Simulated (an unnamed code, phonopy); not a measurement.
# Quasi-harmonic thermodynamics of KI (Fm-3m), part 2 of 3

Wanted: α(T), C_P(T) and B(T) of KI in the quasi-harmonic approximation.

Measurements to reproduce:
- volume expansion coefficient 113.7 1e-6/K near room temperature (given in “Descriptors for thermal expansion in solids”, 2017, arXiv:1701.03966)

unnamed code; DFT LDA, scalar-relativistic, plane waves, PAW.

So far. Step 2 (A first coarse run): The start is under -1.3 GPa at this level and looks like an insulator or semiconductor on this mesh. Step 5 (Relaxing to small residual forces and stress): The residual pressure is 2.0e-4 GPa, small enough for phonons.

### Step 6. A new level, relaxed again

The functional, the potentials or the cutoff change, so the crystal is relaxed again at the new setting.

The input, input.yaml:

```yaml
crystal:
  lattice:
    - [0.0, 3.4087163076, 3.4087163076]
    - [3.4087163076, 0.0, 3.4087163076]
    - [3.4087163076, 3.4087163076, 0.0]
  atoms:
    - { symbol: K, position: [0.0, 0.0, 0.0] }
    - { symbol: I, position: [0.5, 0.5, 0.5] }
kpoints:
  mp_grid: { grid: [8, 8, 8] }
hamiltonian:
  xc: lda
scf:
  occupations: { method: fixed }
  lower_state_search: "off"
output:
  forces: true
  stress: true
  eigenvalues: true
basis:
  ecutwfc: 550.0
relax:
  adjacent_minimum: "off"
  f_tol: 0.001
  max_steps: 60
  cell: { stress_tol: 0.01 }
```

Started as:

```console
$ dft run input.yaml --threads 4 --pin off --max-ram 16384MiB --backend cpu --events-out ev --progress --plain --runs-dir out
```

Numbers of over 12 decimals in the logs are rounded to 6 here.

What it wrote:

```text
[...]
Crystal: 2 atoms, lattice volume = 79.214 Å³
Basis set: ecut = 550 eV, 2277 PW (Γ)
Bands: 17, of which v1, the nominal top of the filled ones, is band 13 counted from 1 (12 counted from 0)
Symmetry: 48 space group operations
[...]
k-points: 29 of 512
[...]
k-point 28: bands = [... 9 lower, -7.5694, 2.0063, 2.0063, 2.1291, 9.1788, 9.1788, 9.5836, 11.2369]
--- Relaxed structure (1 steps of the walk, 1 accepted, 1 SCFs on fresh bases) ---
[...]
cell:  # Å, volume = 79.2141 Å³
    - [0.0, 3.4087163076, 3.4087163076]
    - [3.4087163076, 0.0, 3.4087163076]
    - [3.4087163076, 3.4087163076, 0.0]
  atoms:
    - { symbol: K, position: [0.0, 0.0, 0.0] }
    - { symbol: I, position: [0.5, 0.5, 0.5] }
[key lines of the parts left out:]
SCF converged after 6 iterations
Free energy (F): -8855.098815 eV
Fermi energy:    2.900622 eV
P = ⅓ Tr σ = 0.0005 GPa (0.005 kbar)
```

Elapsed: 1.8 s, on 4 threads of Arm Neoverse V2, shared host; peak memory 0.4 GiB; 6.1 s of CPU time.

Little changed from the start: no atom moved by 0.005 Å and no cell edge by 0.1 %.

This step gave:

- pressure: 5.10e-4 GPa

The residual pressure is 5.1e-4 GPa, small enough for phonons.

### Step 7. The quasi-harmonic study, cutoff 550 eV

Thermal expansion follows from how the free energy of the vibrations (and of the electrons in a metal) changes with strain, so the program makes strained cells, their phonons and a fit in one run.

input.yaml, the sections that differ from step 6:

```yaml
output:
  eigenvalues: true
phonons:
  method: dfpt
  qmesh: [4, 4, 4]
  temperatures: { t_max: 500.0, t_step: 25 }
  thermal_expansion: {}
# crystal, kpoints, hamiltonian, scf, basis: as in step 6
# relax: removed
```

What it wrote:

```text
[...]
Crystal: 2 atoms, lattice volume = 79.214 Å³
Basis set: ecut = 550 eV, 2277 PW (Γ), exchange–correlation on 80×80×80 points (8 copies of the dense FFT grid, shifted against one another)
Bands: 17, of which v1, the nominal top of the filled ones, is band 13 counted from 1 (12 counted from 0)
Symmetry: 48 space group operations
[...]
k-points: 29 of 512
[...]
SCF iter   1: F=—  HF=-8855.102012 eV  |F-HF|=—  |Δ(HF+E_count)|=         —  Δρ=4.81e-3  dr2=8.44e-3  ethr=1.77e-3  ⟨swp⟩=5.4  Hψ=2348  notcnv=0  defer=55
[...]
SCF iter   8: F=-8855.098815 eV  HF=-8855.098815 eV  |F-HF|=0.00e0  |Δ(HF+E_count)|=  5.09e-11  Δρ=2.29e-8  dr2=3.68e-13  ethr=1.00e-12  ⟨swp⟩=10.2  Hψ=3170  notcnv=0
SCF 1 converged in 8 iterations: F = -8855.098815 eV  dr2 = 3.68e-13
[...]
relax step   1: F+E_penalty+E_count = -8855.09881494 eV  Δ(F+E_penalty+E_count) = +0.000e0 eV  max|allowed force component| = 3.994e-29 eV/Å  Δτ_max = 0.0000 Å  (8 SCF iters, accepted)
SCF converged after 8 iterations
Free energy (F): -8855.098815 eV
[...]
Internal energy: -8855.098815 eV  (E = F + TS)
E sigma→0 (E₀):  -8855.098815 eV
Fermi energy:    2.900623 eV
[...]
--- Stress (GPa, compression-positive) ---
        0.000511       0.000000      -0.000000
        0.000000       0.000511      -0.000000
       -0.000000       0.000000       0.000511
  P = ⅓ Tr σ = 0.0005 GPa (0.005 kbar)
--- Band table (eV; the first three rows and the last of 29) ---
  k-point 0: bands = [... 9 lower, -7.8939, 2.9006, 2.9006, 2.9006, 6.7699, 9.1378, 9.1378, 9.1378]
  k-point 1: bands = [... 9 lower, -7.8059, 2.5659, 2.8261, 2.8261, 7.2129, 9.0718, 9.3259, 9.3259]
  k-point 2: bands = [... 9 lower, -7.6219, 1.9346, 2.6581, 2.6581, 7.9128, 9.3648, 9.8225, 9.8225]
  k-point 28: bands = [... 9 lower, -7.5694, 2.0063, 2.0063, 2.1291, 9.1788, 9.1788, 9.5836, 11.2369]
── thermal expansion: 3 new cells, 3 in all ──
thermal expansion: relaxation of cell 2
thermal expansion: relaxation of cell 3
── thermal expansion: 2 new cells, 5 in all ──
thermal expansion: relaxation of cell 4
thermal expansion: phonons of cell 4
thermal expansion: relaxation of cell 5
thermal expansion: phonons of cell 5
── thermal expansion: 6 new cells, 11 in all ──
thermal expansion: relaxation of cell 6
thermal expansion: relaxation of cell 7
thermal expansion: relaxation of cell 8
thermal expansion: relaxation of cell 9
thermal expansion: relaxation of cell 10
thermal expansion: relaxation of cell 11
thermal expansion: phonons of cell 6
thermal expansion: phonons of cell 7
thermal expansion: phonons of cell 8
--- Relaxed structure (1 steps of the walk, 1 accepted, 0 SCFs on fresh bases) ---
  F+E_penalty+E_count = -8855.09881494 eV   max|allowed force component| = 3.994e-29 eV/Å
  atoms:
    - { symbol: K, position: [0.0, 0.0, 0.0] }
    - { symbol: I, position: [0.5, 0.5, 0.5] }
--- Thermal expansion: 11 cells in 3 rounds, 0 GPa ---
  no lower state was looked for at cell 4: scf.lower_state_search: off
  without vibrations: a 4.82070, b 4.82070, c 4.82070 Å, V 79.2165 Å³, B 16.01 GPa
  at 0 K: a 4.83206, b 4.83206, c 4.83206 Å, V 79.7778 Å³, B 15.65 GPa
  zero-point expansion: a +0.236, b +0.236, c +0.236, V +0.709 %
      T/K        a/Å        b/Å        c/Å       V/Å³ | expansion of a, b, c, V (1e-6/K)   | that of V in the mean from 25 °C | C_P, C_V (J/mol K of the cell) | B_T, B_S (GPa)
     0.00    4.83206    4.83206    4.83206    79.7778 |    0.00    0.00    0.00    0.00 |   87.43 |     0.000     0.000 |    15.65    15.65
    50.00    4.83382    4.83382    4.83382    79.8651 |   18.86   18.86   18.86   56.58 |  100.75 |    32.005    31.886 |    15.48    15.54
   100.00    4.84001    4.84001    4.84001    80.1720 |   29.99   29.99   29.99   89.98 |  107.27 |    44.448    43.859 |    15.06    15.26
   150.00    4.84782    4.84782    4.84782    80.5607 |   34.04   34.04   34.04  102.11 |  111.44 |    48.183    47.075 |    14.60    14.94
   200.00    4.85639    4.85639    4.85639    80.9888 |   36.51   36.51   36.51  109.53 |  114.96 |    49.951    48.298 |    14.12    14.60
   250.00    4.86552    4.86552    4.86552    81.4464 |   38.58   38.58   38.58  115.75 |  118.31 |    51.118    48.879 |    13.63    14.25
   298.15    4.87479    4.87479    4.87479    81.9131 |   40.52   40.52   40.52  121.56 |       - |    52.044    49.188 |    13.14    13.90
   325.00    4.88017    4.88017    4.88017    82.1845 |   41.63   41.63   41.63  124.90 |  123.43 |    52.532    49.304 |    12.86    13.71
   375.00    4.89060    4.89060    4.89060    82.7128 |   43.82   43.82   43.82  131.47 |  127.04 |    53.440    49.458 |    12.33    13.33
   425.00    4.90162    4.90162    4.90162    83.2731 |   46.24   46.24   46.24  138.72 |  130.89 |    54.394    49.560 |    11.79    12.94
   475.00    4.91329    4.91329    4.91329    83.8694 |   48.95   48.95   48.95  146.86 |  135.05 |    55.439    49.631 |    11.23    12.54
   500.00    4.91940    4.91940    4.91940    84.1826 |   50.45   50.45   50.45  151.35 |  137.26 |    56.009    49.658 |    10.94    12.34
  the static fit leaves 0.000 meV an atom of the energies and, of the stresses, 0.000 GPa of each cell's largest along a strain (root mean squares over the cells), whose Pulay part it has at -0.001 GPa
  vibrations' free energy: its fit leaves 0.0003 meV an atom at the most
  the electrons' free energy at temperature is not in it: every band gap is over 0.52 eV
  free energies summed between the sampled wave vectors
  estimated error of the fitted expansion in any direction: up to 0.148e-6/K, at 500 K (an estimate, not a bound: it was exceeded on models of known expansion)
  by sums over the sampled wave vectors an expansion of the volume parts by up to 1.82e-6/K
  by a static energy of one degree less an expansion of the volume parts by up to 0.46e-6/K
  band gaps on the cells' k-points are 3.621 to 3.950 eV
```

Wall time 26 min (4 threads); peak memory 2.6 GiB; 1.7 h of CPU time.

This step gave:

| Quantity | Value |
| --- | --- |
| pressure | 5.11e-4 GPa |
| volume expansion coefficient at 298 K | 121.6 1e-6/K |
| C_P at 298 K | 26.02 J/mol-atom/K |
| entropy at 298 K | 52.36 J/mol-atom/K |
| isothermal bulk modulus at 298 K | 13.14 GPa |
| Grüneisen parameter at 298 K | 1.602 |
| volume at 298 K | 40.96 Å³/atom |
| principal linear expansion coefficients at 298 K | 40.52, 40.52, 40.52 1e-6/K |

Strained cells of the study; zero-point energy where phonons were solved; the pressures are stresses at a fixed cutoff and can carry an offset from the finite basis. Expansion cells, by row:

```tsv
cell	|a| (Å)	|b| (Å)	|c| (Å)	V (Å³/atom)	E - E_lowest (meV/atom)	pressure, compression positive (GPa)	gap (eV)	zero-point energy (meV/atom)
1	4.821	4.821	4.821	39.61	0	0	3.869	-
2	4.859	4.859	4.859	40.57	1.102	-0.361	3.807	-
3	4.782	4.782	4.782	38.67	1.161	0.406	3.934	-
4	4.821	4.821	4.821	39.62	0	-0.005	3.868	15.42
5	4.845	4.845	4.845	40.22	0.453	-0.236	3.829	15.01
6	4.883	4.883	4.883	41.17	2.835	-0.562	3.769	14.37
7	4.914	4.914	4.914	41.96	6.228	-0.801	3.722	13.86
8	4.946	4.946	4.946	42.77	10.84	-1.017	3.676	13.35
9	4.773	4.773	4.773	38.45	1.791	0.51	3.95	-
10	4.797	4.797	4.797	39.03	0.433	0.243	3.909	-
11	4.985	4.985	4.985	43.81	18.19	-1.256	3.621	-
```

Quasi-harmonic; a, b, c are the run's own cell vectors. Expansion, by row:

```tsv
T (K)	a (Å)	b (Å)	c (Å)	alpha (deg)	beta (deg)	gamma (deg)	cell volume (Å³/cell)	alpha_a (1e-6/K)	alpha_b (1e-6/K)	alpha_c (1e-6/K)	alpha_V (1e-6/K)	C_P (J/mol-atom/K)	C_V (J/mol-atom/K)	S (J/mol-atom/K)	B_T (GPa)	B_S (GPa)	Grueneisen	extrapolation	fit error (1e-6/K)
0	4.832	4.832	4.832	60	60	60	79.78	0	0	0	0	0	0	0	15.65	15.65	-	0	0
25	4.832	4.832	4.832	60	60	60	79.79	6.23	6.23	6.23	18.69	7.743	7.74	4.035	15.62	15.63	0.906	0	0.01
50	4.834	4.834	4.834	60	60	60	79.87	18.86	18.86	18.86	56.58	16	15.94	12.2	15.48	15.54	1.321	0	0.01
75	4.837	4.837	4.837	60	60	60	80	26.12	26.12	26.12	78.37	20.16	20	19.58	15.28	15.41	1.443	0	0.02
100	4.84	4.84	4.84	60	60	60	80.17	29.99	29.99	29.99	89.98	22.22	21.93	25.69	15.06	15.26	1.492	0	0.03
125	4.844	4.844	4.844	60	60	60	80.36	32.36	32.36	32.36	97.09	23.37	22.95	30.79	14.83	15.11	1.519	0	0.03
150	4.848	4.848	4.848	60	60	60	80.56	34.04	34.04	34.04	102.1	24.09	23.54	35.12	14.6	14.94	1.536	0	0.04
175	4.852	4.852	4.852	60	60	60	80.77	35.36	35.36	35.36	106.1	24.59	23.91	38.87	14.36	14.78	1.55	0	0.03
200	4.856	4.856	4.856	60	60	60	80.99	36.51	36.51	36.51	109.5	24.98	24.15	42.18	14.12	14.6	1.562	0	0.03
225	4.861	4.861	4.861	60	60	60	81.21	37.57	37.57	37.57	112.7	25.29	24.32	45.14	13.88	14.43	1.573	0	0.04
250	4.866	4.866	4.866	60	60	60	81.45	38.58	38.58	38.58	115.8	25.56	24.44	47.82	13.63	14.25	1.583	0	0.05
275	4.87	4.87	4.87	60	60	60	81.69	39.58	39.58	39.58	118.8	25.81	24.53	50.27	13.38	14.07	1.593	0	0.06
298.1	4.875	4.875	4.875	60	60	60	81.91	40.52	40.52	40.52	121.6	26.02	24.59	52.36	13.14	13.9	1.602	0	0.07
300	4.875	4.875	4.875	60	60	60	81.93	40.6	40.6	40.6	121.8	26.04	24.6	52.52	13.12	13.89	1.603	0	0.07
325	4.88	4.88	4.88	60	60	60	82.18	41.63	41.63	41.63	124.9	26.27	24.65	54.62	12.86	13.71	1.613	0	0.08
350	4.885	4.885	4.885	60	60	60	82.44	42.71	42.71	42.71	128.1	26.49	24.7	56.57	12.6	13.52	1.623	0	0.09
375	4.891	4.891	4.891	60	60	60	82.71	43.82	43.82	43.82	131.5	26.72	24.73	58.41	12.33	13.33	1.633	0	0.1
400	4.896	4.896	4.896	60	60	60	82.99	45	45	45	135	26.95	24.76	60.14	12.06	13.13	1.644	0	0.1
425	4.902	4.902	4.902	60	60	60	83.27	46.24	46.24	46.24	138.7	27.2	24.78	61.78	11.79	12.94	1.655	0	0.09
450	4.907	4.907	4.907	60	60	60	83.57	47.55	47.55	47.55	142.7	27.45	24.8	63.34	11.51	12.74	1.666	0	0.06
475	4.913	4.913	4.913	60	60	60	83.87	48.95	48.95	48.95	146.9	27.72	24.82	64.83	11.23	12.54	1.678	0	0.07
500	4.919	4.919	4.919	60	60	60	84.18	50.45	50.45	50.45	151.3	28	24.83	66.26	10.94	12.34	1.69	0	0.15
```

The expansion coefficient by temperature; values in 1e-6/K:

```tsv
temperature (K)	volume	principal 1
0	0	0
25	18.7	6.23
50	56.6	18.9
75	78.4	26.1
100	90.0	30.0
125	97.1	32.4
150	102	34.0
175	106	35.4
200	110	36.5
225	113	37.6
250	116	38.6
275	119	39.6
298	122	40.5
300	122	40.6
325	125	41.6
350	128	42.7
375	131	43.8
400	135	45
425	139	46.2
450	143	47.5
475	147	49.0
500	151	50.5
```

At 298 K the volume expansion is 122 × 10⁻⁶/K and B_T is 13.1 GPa.

### Step 8. Quasi-harmonic fit by phonopy

This step: DFT LDA, scalar-relativistic, plane waves, PAW (phonopy 4.10.0).

Numbers from this step:

```
volume expansion coefficient at 300 K : 121.8 1e-6/K
isothermal bulk modulus at 300 K      : 13.12 GPa
C_P at 300 K                          : 26.07 J/mol-atom/K
Grüneisen parameter at 300 K          : 1.603
```

Table of energy (each curve on its own zero) by volume; values in meV/atom:

```tsv
volume (Å³/atom)	static	F at 0 K	F at 300 K	F at 500 K
39.62	0	1.02	4.72	7.78
40.22	0.45	1.06	3.36	5.24
41.17	2.83	2.8	2.81	2.8
41.96	6.23	5.68	3.72	2.09
42.77	10.8	9.78	5.74	2.44
```

Phonopy-qha, vinet fit of F(V) at each temperature. Qha vinet, by row:

```tsv
T (K)	fitted volume (Å³/atom)	alpha_V (1e-6/K)	B_T (GPa)	C_P (J/mol-atom/K)	Grueneisen
75	40	76.73	15.28	20.21	1.412
100	40.09	89.27	15.06	22.32	1.48
125	40.18	96.76	14.83	23.46	1.513
150	40.28	101.9	14.6	24.17	1.534
175	40.39	106	14.36	24.66	1.549
200	40.49	109.5	14.12	25.03	1.561
225	40.61	112.7	13.88	25.33	1.572
250	40.72	115.7	13.63	25.59	1.583
275	40.84	118.8	13.38	25.84	1.593
300	40.97	121.8	13.12	26.07	1.603
325	41.09	124.9	12.86	26.29	1.613
350	41.22	128.2	12.6	26.51	1.623
375	41.36	131.5	12.33	26.74	1.634
400	41.49	135.1	12.06	26.97	1.644
425	41.64	138.8	11.79	27.21	1.655
450	41.78	142.7	11.51	27.46	1.667
475	41.93	146.9	11.23	27.73	1.678
```

The volume expansion coefficient by temperature; values in 1e-6/K:

```tsv
temperature (K)	phonopy-qha, Vinet	unnamed code's own study
75	76.7	78.4
100	89.3	90.0
125	96.8	97.1
150	102	102
175	106	106
200	109	110
225	113	113
250	116	116
275	119	119
300	122	122
325	125	125
350	128	128
375	132	131
400	135	135
425	139	139
450	143	143
475	147	147
```

The fit gives a volume expansion of 122 × 10⁻⁶/K at 300 K, against 122 at 298 K from the study itself, whose static fit uses more cells.

(Continued in part 3 of 3.)

[Logs are printed without paths, hosts, clocks, repeated set-up lines and the standing remarks that a program may print on its own settings, such as how far it seeks lower states.]

[Hosts, paths, dates, database ids (printed as entryN), source tags and the programs' standing remarks are cut or masked in the printed files.]

[A step with changed settings may run another functional than the one named; its input shows which.]
